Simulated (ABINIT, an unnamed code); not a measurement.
# TaC (Fm-3m): from the cell to the phonon bands, part 2 of 4

How does TaC (Fm-3m) vibrate, and is this structure a minimum?

ABINIT 10.8.3; DFT PBE, scalar-relativistic, plane waves, PseudoDojo norm-conserving pseudopotentials.

So far. Step 3 (Relaxation): The volume changes by +2.0 % in this run and stands +2.0 % from the first cell. Step 4 (Ground state): The cell stands at -0.28 GPa: the relaxation ran with a smoothed and higher cutoff, and the difference is a stress of the finite basis. The relaxed cell has a = 4.475 Å (conventional setting).

The database entry behind the starting cell differs from later determinations by our own check (0.1 to 0.3 % short, probably kX units), so it need not match the best structure at ambient conditions.

## 5. Linear response at Γ

At q = 0 one unit cell holds all displacements. The response is solved for single atoms along the cell's directions, and symmetry skips those that follow from others. The crystal is treated as a metal, which screens a static field, so no field response is asked.

dfpt_gamma.abi reads:

```

# common to the responses
getwfk_filepath "gso_WFK"
kptopt 2
nqpt 1
qpt 0.0 0.0 0.0
asr 0
chneut 0

# displacements
rfphon 1
rfatpol 1 2
rfdir 1 1 1
tolvrs 1.0d-10
prtwf 0
prtpot 1

# basis, mesh and filling
ecut 37.0
ngkpt 10 10 10
nshiftk 1
shiftk 0.0 0.0 0.0
istwfk *1
occopt 7
tsmear 0.01
nband 15
nstep 100
diemac 1000000.0
prtebands 0
prtgsr 0

# cell and atoms
acell 3*1.0 Angstrom
rprim 
    0.0 2.237488551 2.237488551
    2.237488551 0.0 2.237488551
    2.237488551 2.237488551 0.0
ntypat 2
znucl 73 6
natom 2
typat 1 2
xred 
    0.0 0.0 0.0
    0.5 0.5 0.5
pp_dirpath "./pseudo"
pseudos "Ta.upf, C.upf"
```

Launch:

```
> OMP_NUM_THREADS=1 mpirun -n 8 abinit dfpt_gamma.abi > dfpt_gamma.log
```

Numbers of over 12 decimals in the logs are rounded to 6 here.

dfpt_gamma.abo, the main output file:

```text
[banners, grids, parts of the stress and lines that vanish by symmetry left out]
- input  file    -> dfpt_gamma.abi
- output file    -> dfpt_gamma.abo
- root for input  files -> dfpt_gammai
- root for output files -> dfpt_gammao

 Symmetries : space group Fm -3 m (#225); Bravais cF (face-center cubic)
================================================================================
 Values of the parameters that define the memory need of the present run (RF).
     intxc =       0      iscf =       7    lmnmax =       8     lnmax =       8
     mgfft =      36  mpssoang =       4    mqgrid =    3001     natom =       2
  nloc_mem =       1    nspden =       1   nspinor =       1    nsppol =       1
      nsym =      48    n1xccc =    2501    ntypat =       2    occopt =       7
   xclevel =       2
-    mband =          15        mffmem =           1         mkmem =          63
-   mkqmem =          63        mk1mem =          63           mpw =        1660
      nfft =       46656          nkpt =         504
- my_mband =          15
================================================================================
================================================================================

--------------------------------------------------------------------------------
------------- Echo of variables that govern the present computation ------------
--------------------------------------------------------------------------------
-
- outvars: echo of selected default values
-   iomode0 =  0 , fftalg0 =312 , wfoptalg0 =  0
-
- outvars: echo of global parameters not present in the input file
-  max_nthreads =    1
-
 -outvars: echo values of preprocessed input variables
 [... echo left out ...]
================================================================================

 chkinp: Checking input parameters for consistency.

[...]
== DATASET  1 ==================================================================
-   mpi_nproc: 8, omp_nthreads: 1 (-1 if OMP is not activated)

--- !DatasetInfo
iteration_state: {dtset: 1, }
dimensions: {natom: 2, nkpt: 504, mband: 15, nsppol: 1, nspinor: 1, nspden: 1, mpw: 1660, }
cutoff_energies: {ecut:  37.0, pawecutdg:  -1.0, }
electrons: {nelect:   1.70000000E+01, charge:   0.00000000E+00, occopt:   7.00000000E+00, tsmear:   1.00000000E-02, }
meta: {optdriver: 1, rfphon: 1, }
...

 mkfilename: getwfk from: gso_WFK

 Real(R)+Recip(G) space primitive vectors, cartesian coordinates (Bohr,Bohr^-1):
 R(1)=  0.0000000  4.2282406  4.2282406  G(1)= -0.1182525  0.1182525  0.1182525
 R(2)=  4.2282406  0.0000000  4.2282406  G(2)=  0.1182525 -0.1182525  0.1182525
 R(3)=  4.2282406  4.2282406  0.0000000  G(3)=  0.1182525  0.1182525 -0.1182525
 Unit cell volume ucvol=  1.5118512E+02 bohr^3
 Angles (23,13,12)=  6.00000000E+01  6.00000000E+01  6.00000000E+01 degrees
 setup1 : take into account q-point for computing boxcut.

 getcut: wavevector=  0.0000  0.0000  0.0000  ngfft=  36  36  36
         ecut(hartree)=     37.000   => boxcut(ratio)=   2.19868

--- Pseudopotential description ------------------------------------------------
- pspini: atom type   1  psp file is ./pseudo/Ta.upf

- pspini: atom type   2  psp file is ./pseudo/C.upf

   4.41993434E+02                                ecore*ucvol(ha*bohr**3)
--------------------------------------------------------------------------------

 ==>  initialize data related to q vector <==

 The list of irreducible perturbations for this q vector is:
    1)    idir= 1    ipert=   1
    2)    idir= 1    ipert=   2

[...]
The perturbation idir=   2  ipert=   1 is
 symmetric of a previously calculated perturbation.
 So, its SCF calculation is not needed.

 The perturbation idir=   3  ipert=   1 is
 symmetric of a previously calculated perturbation.
 So, its SCF calculation is not needed.

 The perturbation idir=   2  ipert=   2 is
 symmetric of a previously calculated perturbation.
 So, its SCF calculation is not needed.

 The perturbation idir=   3  ipert=   2 is
 symmetric of a previously calculated perturbation.
 So, its SCF calculation is not needed.

--------------------------------------------------------------------------------
 Perturbation wavevector (in red.coord.)   0.000000  0.000000  0.000000
 Perturbation : displacement of atom   1   along direction   1
 Found     4 symmetries that leave the perturbation invariant.

[...]
dfpt_looppert : total number of electrons, from k and k+q
  fully or partially occupied states are    1.700000E+01 and    1.700000E+01.
 Initialisation of the first-order wave-functions :
  ireadwf=   0

--- !BeginCycle
iteration_state: {dtset: 1, }
solver: {iscf: 7, nstep: 100, nline: 4, wfoptalg: 0, }
tolerances: {tolvrs: 1.00E-10, }
...

     iter   2DEtotal(Ha)        deltaE(Ha) residm    vres2
-ETOT  1   4.784019     -1.508E+03 3.796E+00 4.250E+02
 ETOT  2   4.469647     -3.144E-01 5.640E-01 8.958E+00
 ETOT  3   4.466413     -3.233E-03 5.206E-02 9.182E-02
 ETOT  4   4.466393     -1.983E-05 1.069E-02 1.560E-03
 ETOT  5   4.466393     -3.618E-07 9.915E-04 6.908E-05
[...]
At SCF step    9       vres2   =  3.83E-12 < tolvrs=  1.00E-10 =>converged.
[...]
Mean square residual over all n,k,spin=   72.556E-11; max=  80.958E-08

 Thirteen components of 2nd-order total energy (hartree) are
 1,2,3: 0th-order hamiltonian combined with 1st-order wavefunctions
     kin0=   8.30762718E+02 eigvalue=   8.12382936E+01  local=  -5.33887794E+02
 4,5,6: 1st-order hamiltonian combined with 1st and 0th-order wfs
 loc psp =  -2.08061692E+03  Hartree=   4.64014637E+02     xc=  -9.93782915E+01
 note that "loc psp" includes a xc core correction that could be resolved
 7,8,9: eventually, occupation + non-local contributions
    edocc=   3.22478202E+02     enl0=   4.43027731E+02   enl1=  -9.35894068E+02
 1-9 gives the relaxation energy (to be shifted if some occ is /=2.0)
   erelax=  -1.50825550E+03
 10,11,12 Non-relaxation  contributions : frozen-wavefunctions and Ewald
 fr.local=   9.51591667E+02 fr.nonlo=   4.69376859E+02  Ewald=   5.15148292E+01
 13,14 Frozen wf xc core corrections (1) and (2)
 frxc 1  =  -1.58843940E+02  frxc 2 =   1.99082475E+02
 Resulting in :
 2DEtotal=    0.4466392838E+01 Ha. Also 2DEtotal=    0.121536740629E+03 eV
    (2DErelax=   -1.5082554965E+03 Ha. 2DEnonrelax=    1.5127218893E+03 Ha)
    (  non-var. 2DEtotal :    4.4663932137E+00 Ha)

[...]
Perturbation wavevector (in red.coord.)   0.000000  0.000000  0.000000
 Perturbation : displacement of atom   2   along direction   1
 Found     4 symmetries that leave the perturbation invariant.

--------------------------------------------------------------------------------

--------------------------------------------------------------------------------

 dfpt_looppert : total number of electrons, from k and k+q
  fully or partially occupied states are    1.700000E+01 and    1.700000E+01.
 Initialisation of the first-order wave-functions :
  ireadwf=   0

--- !BeginCycle
iteration_state: {dtset: 1, }
solver: {iscf: 7, nstep: 100, nline: 4, wfoptalg: 0, }
tolerances: {tolvrs: 1.00E-10, }
...

     iter   2DEtotal(Ha)        deltaE(Ha) residm    vres2
-ETOT  1   5.728114     -5.643E+02 3.030E+00 4.970E+03
[...]
ETOT  8   4.470050     -1.533E-09 5.702E-06 3.724E-09
 ETOT  9   4.470050     -4.889E-12 8.856E-07 6.108E-12

 At SCF step    9       vres2   =  6.11E-12 < tolvrs=  1.00E-10 =>converged.
[...]
Mean square residual over all n,k,spin=   40.919E-11; max=  88.563E-08

 Thirteen components of 2nd-order total energy (hartree) are
 1,2,3: 0th-order hamiltonian combined with 1st-order wavefunctions
     kin0=   5.80238642E+02 eigvalue=  -4.15300858E+01  local=  -1.93258796E+02
 4,5,6: 1st-order hamiltonian combined with 1st and 0th-order wfs
 loc psp =  -2.38685446E+02  Hartree=   5.75522039E+01     xc=  -1.88093659E+01
 note that "loc psp" includes a xc core correction that could be resolved
 7,8,9: eventually, occupation + non-local contributions
    edocc=   1.80937746E+01     enl0=   1.63285886E+02   enl1=  -8.92459070E+02
 1-9 gives the relaxation energy (to be shifted if some occ is /=2.0)
   erelax=  -5.65572258E+02
 10,11,12 Non-relaxation  contributions : frozen-wavefunctions and Ewald
 fr.local=   6.94581758E+01 fr.nonlo=   4.51886021E+02  Ewald=   5.15148292E+01
 13,14 Frozen wf xc core corrections (1) and (2)
 frxc 1  =  -1.78966665E+01  frxc 2 =   1.50799483E+01
 Resulting in :
 2DEtotal=    0.4470049623E+01 Ha. Also 2DEtotal=    0.121636246827E+03 eV
    (2DErelax=   -5.6557225792E+02 Ha. 2DEnonrelax=    5.7004230754E+02 Ha)
    (  non-var. 2DEtotal :    4.4700494606E+00 Ha)

[...]
---- first-order wavefunction calculations are completed ----

 ==> Compute Derivative Database <==

 [... matrices left out ...]
  Phonon wavevector (reduced coordinates) :  0.00000  0.00000  0.00000
 Phonon energies in Hartree :
  -1.362240E-05 -1.362240E-05 -1.362239E-05  2.467533E-03  2.467533E-03
   2.467533E-03
 Phonon frequencies in cm-1    :
- -2.989770E+00 -2.989770E+00 -2.989770E+00  5.415610E+02  5.415610E+02
-  5.415610E+02

== END DATASET(S) ==============================================================
================================================================================

 -outvars: echo values of variables after computation
            acell      1.8897261259E+00  1.8897261259E+00  1.8897261259E+00 Bohr
           etotal      4.4700496229E+00
            fcart      0.0000000000E+00  0.0000000000E+00  0.0000000000E+00
           strten      0.0000000000E+00  0.0000000000E+00  0.0000000000E+00
================================================================================
```

The job ended (8 MPI ranks of Arm Neoverse V2, shared host).

Read from the output:

```yaml
largest_acoustic_frequency_at_the_zone_centre_before_the_sum_rule: -2.99 cm⁻¹
highest_optical_zone_centre_mode_no_lo_to_term: 541.6 cm⁻¹
lowest_optical_zone_centre_mode: 541.6 cm⁻¹
```

The acoustic modes at Γ come out as far as 3.0 cm⁻¹ from zero, where they should vanish, a small numerical error.

## 6. Phonons on a q mesh

Linear response treats each wavevector of the 2×2×2 mesh in the unit cell; the first-order potentials are kept for the electron-phonon matrix elements.

dfpt_q.abi reads:

```
ndtset 2

# wavevectors
qpt1 0.5 0.0 0.0
qpt2 0.5 0.5 0.0

# displacements
getwfk_filepath "gso_WFK"
getwfq_filepath "gso_WFK"
kptopt 3
nqpt 1
rfphon 1
rfatpol 1 2
rfdir 1 1 1
tolvrs 1.0d-10
prtwf 0
prtpot 1

# basis, mesh and filling
ecut 37.0
ngkpt 10 10 10
nshiftk 1
shiftk 0.0 0.0 0.0
istwfk *1
occopt 7
tsmear 0.01
nband 15
nstep 100
diemac 1000000.0
prtebands 0
prtgsr 0

# cell and atoms
acell 3*1.0 Angstrom
rprim 
    0.0 2.237488551 2.237488551
    2.237488551 0.0 2.237488551
    2.237488551 2.237488551 0.0
ntypat 2
znucl 73 6
natom 2
typat 1 2
xred 
    0.0 0.0 0.0
    0.5 0.5 0.5
pp_dirpath "./pseudo"
pseudos "Ta.upf, C.upf"
```

Launch:

```
> OMP_NUM_THREADS=1 mpirun -n 8 abinit dfpt_q.abi > dfpt_q.log
```

dfpt_q.abo, the main output file:

```text
[banners, grids, parts of the stress and lines that vanish by symmetry left out]
- input  file    -> dfpt_q.abi
- output file    -> dfpt_q.abo
- root for input  files -> dfpt_qi
[...]
DATASET    1 : space group Fm -3 m (#225); Bravais cF (face-center cubic)
[...]
nfft =       46656          nkpt =        1000
[...]
DATASET    2 : space group Fm -3 m (#225); Bravais cF (face-center cubic)
[...]
nfft =       46656          nkpt =        1000
[...]
== DATASET  1 ==================================================================
[...]
cutoff_energies: {ecut:  37.0, pawecutdg:  -1.0, }
[...]
Perturbation : displacement of atom   1   along direction   1
[...]
-ETOT  1   6.674126     -1.818E+03 3.894E+00 3.512E+04
 ETOT  2   5.447991     -1.226E+00 8.315E-01 1.718E+04
 ETOT  3   3.073155     -2.375E+00 1.738E-02 5.287E+02
 ETOT  4   3.000385     -7.277E-02 2.866E-04 1.806E+00
 ETOT  5   3.000162     -2.232E-04 3.500E-05 6.208E-03
[...]
At SCF step   11       vres2   =  4.59E-11 < tolvrs=  1.00E-10 =>converged.
[...]
Perturbation : displacement of atom   1   along direction   2
[...]
-ETOT  1   1.963606     -1.534E+03 3.882E+00 5.502E+02
[...]
At SCF step    8       vres2   =  5.69E-11 < tolvrs=  1.00E-10 =>converged.
[...]
Perturbation : displacement of atom   2   along direction   1
[...]
-ETOT  1   12.511583459750     -5.871E+02 2.764E+00 5.636E+04
[...]
At SCF step   12       vres2   =  1.88E-13 < tolvrs=  1.00E-10 =>converged.
[...]
Perturbation : displacement of atom   2   along direction   2
[...]
-ETOT  1   7.642248     -5.646E+02 3.209E+00 6.293E+03
[...]
At SCF step    9       vres2   =  5.79E-12 < tolvrs=  1.00E-10 =>converged.
[...]
Phonon wavevector (reduced coordinates) :  0.50000  0.00000  0.00000
 Phonon energies in Hartree :
[...]
Phonon frequencies in cm-1    :
-  8.201429E+01  8.201429E+01  1.225441E+02  6.139361E+02  6.139361E+02
-  6.661532E+02
[...]
== DATASET  2 ==================================================================
[...]
cutoff_energies: {ecut:  37.0, pawecutdg:  -1.0, }
[...]
Perturbation : displacement of atom   1   along direction   1
[...]
-ETOT  1   9.001647     -1.714E+03 3.906E+00 1.264E+04
[...]
At SCF step   10       vres2   =  1.68E-11 < tolvrs=  1.00E-10 =>converged.
[...]
Perturbation : displacement of atom   2   along direction   1
[...]
-ETOT  1   8.366388     -5.816E+02 2.958E+00 2.017E+04
[...]
ETOT  9   5.706289     -9.663E-12 1.608E-07 2.017E-08
 ETOT 10   5.706289     -2.046E-12 3.542E-08 4.803E-11
 At SCF step   10       vres2   =  4.80E-11 < tolvrs=  1.00E-10 =>converged.
[...]
Phonon wavevector (reduced coordinates) :  0.50000  0.50000  0.00000
 Phonon energies in Hartree :
[...]
Phonon frequencies in cm-1    :
-  1.491047E+02  1.491047E+02  1.740048E+02  5.774666E+02  5.774666E+02
-  6.130643E+02
[...]
strten1     0.0000000000E+00  0.0000000000E+00  0.0000000000E+00
           strten2     0.0000000000E+00  0.0000000000E+00  0.0000000000E+00
================================================================================
```

Hardware: 8 MPI ranks.

Numbers from this step:

- lowest mode on the q mesh (acoustic ones at the zone centre apart): 82.01 cm⁻¹

Frequencies (cm⁻¹) before the sum rule at the irreducible wavevectors but Γ, which is solved apart; negative means imaginary. Frequencies by wavevector:

| q (fractions) | star | mode 1 | mode 2 | mode 3 | mode 4 | mode 5 | mode 6 |
| --- | --- | --- | --- | --- | --- | --- | --- |
| 0.5 0 0 | 4 | 82.01 | 82.01 | 122.5 | 613.9 | 613.9 | 666.1 |
| 0.5 0.5 0 | 3 | 149.1 | 149.1 | 174 | 577.5 | 577.5 | 613.1 |

(Part 2 of 4 ends here.)

[Host names and launcher messages were left out of these logs when they were recorded.]

[Logs are printed without paths, hosts, clocks, repeated set-up lines and the standing remarks that a program may print on its own settings, such as how far it seeks lower states.]

[Hosts, paths, dates, database ids (printed as entryN), source tags and the programs' standing remarks are cut or masked in the printed files.]
